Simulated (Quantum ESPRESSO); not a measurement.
Consider WN2 (R-3m).

```
W N
1.0
     1.44500    0.83427    5.46667
    -1.44500    0.83427    5.46667
     0.00000   -1.66854    5.46667
W N
1 2
Direct
  0.00000 0.00000 0.00000
  0.82300 0.82300 0.82300
  0.17700 0.17700 0.17700
```

Absorber: atom 2, with 3 N at 1.70 Å (pyramidal, site symmetry 3m). Method: Quantum ESPRESSO XSpectra, PBE, excited-electron core hole (neutral cell), 12-atom cell with 5.8 Å between holes, 7×7×7 k points, dipole transitions, Lorentzian half width 0.3 eV up to 4 eV, rising linearly to 2.5 eV at 25 eV, without spin-orbit coupling.

Where do the maxima of the N K edge fall?

Main maxima up to 24 eV above the zero (height): 0.8 eV (2.51), 2.4 eV (4.25), 4.2 eV (2.24) and 13.5 eV (0.50). A K edge sees empty p states on the absorber. The total-energy difference is 405.70 eV. One term is added: -7.82 eV, since the hole is spin-paired here and a spin-polarised one costs that much less in the free atom (computed apart). The photon energy is then 397.88 eV. The functional leaves an error of a few eV in such absolute values.

The N K spectrum (energy from the energy zero of the input (xe0, at the border of filled and empty states); intensity scaled to a mean of 1 over the first 20 eV; the points at xe0, where the cut of filled states can leave a spike, are interpolated; polarised curves are means over the symmetry-equivalent atoms):

```
E (eV)  isotropic  ε ⊥ c  ε ∥ c
  -2.0       0.10   0.11   0.08
  -1.0       0.22   0.24   0.19
   0.0       1.30   1.21   1.46
   1.0       2.44   2.60   2.13
   2.0       3.45   4.57   1.22
   3.0       3.24   4.54   0.65
   4.0       2.22   3.06   0.54
   5.0       1.36   1.79   0.51
   6.0       0.94   1.22   0.38
   7.0       0.47   0.52   0.38
   8.0       0.41   0.39   0.45
   9.0       0.36   0.33   0.43
  10.0       0.32   0.31   0.35
  11.0       0.33   0.34   0.31
  12.0       0.40   0.44   0.32
  13.0       0.49   0.54   0.39
  14.0       0.49   0.51   0.45
  15.0       0.44   0.41   0.49
  16.0       0.41   0.33   0.57
  17.0       0.41   0.29   0.66
  18.0       0.43   0.29   0.70
  19.0       0.44   0.31   0.71
  20.0       0.43   0.31   0.67
  21.0       0.42   0.31   0.63
  22.0       0.41   0.31   0.60
  23.0       0.40   0.32   0.56
  24.0       0.39   0.32   0.52
  25.0       0.39   0.33   0.49
  26.0       0.39   0.35   0.47
  27.0       0.40   0.38   0.45
  28.0       0.42   0.42   0.43
  29.0       0.44   0.45   0.43
  30.0       0.45   0.46   0.42
  31.0       0.44   0.46   0.41
  32.0       0.43   0.45   0.40
```

The holes are only 5.8 Å apart, so the shape is probably not converged with cell size; no larger cell was run here. The structure is a published determination, not relaxed.

Run times and hardware (PBE, WN2, cutoff 50 Ry), on shared hosts:

| program | run | atoms | k-mesh | core hole | hardware | wall time |
| --- | --- | --- | --- | --- | --- | --- |
| Quantum ESPRESSO's pw.x | SCF | 3 | 11×11×11 | – | 4 MPI ranks of Intel Xeon Platinum 8488C (Sapphire Rapids) | 38 s |
| Quantum ESPRESSO's pw.x | SCF | 12 | 6×6×6 | XCH | 4 MPI ranks of Intel Xeon Platinum 8488C (Sapphire Rapids) | 2.2 min |
| Quantum ESPRESSO's xspectra.x | a stored spectrum broadened anew | 12 | 7×7×7 | XCH | 1 thread of Intel Xeon Platinum 8488C (Sapphire Rapids) | 10 s |

Each time is that of one step. Some steps read the files of earlier runs, which need not all be listed here.

[Banner, clock and machine lines of the logs are left out without a mark of their own.]

[Logs are printed without paths, hosts, clocks, repeated set-up lines and the standing remarks that a program may print on its own settings, such as how far it seeks lower states.]

[Hosts, paths, dates, database ids (printed as entryN), source tags and the programs' standing remarks are cut or masked in the printed files.]

[Lists of maxima count a maximum above −3 eV only where it reaches 4 % of the highest in the window and stands out from its surroundings by 2 % of it (1.5 % where it reaches 55 %); shoulders and weaker maxima are passed over, and of the rest the first, up to two pre-edge ones and the few strongest are named.]

[This study's Quantum ESPRESSO runs used version 7.5.]
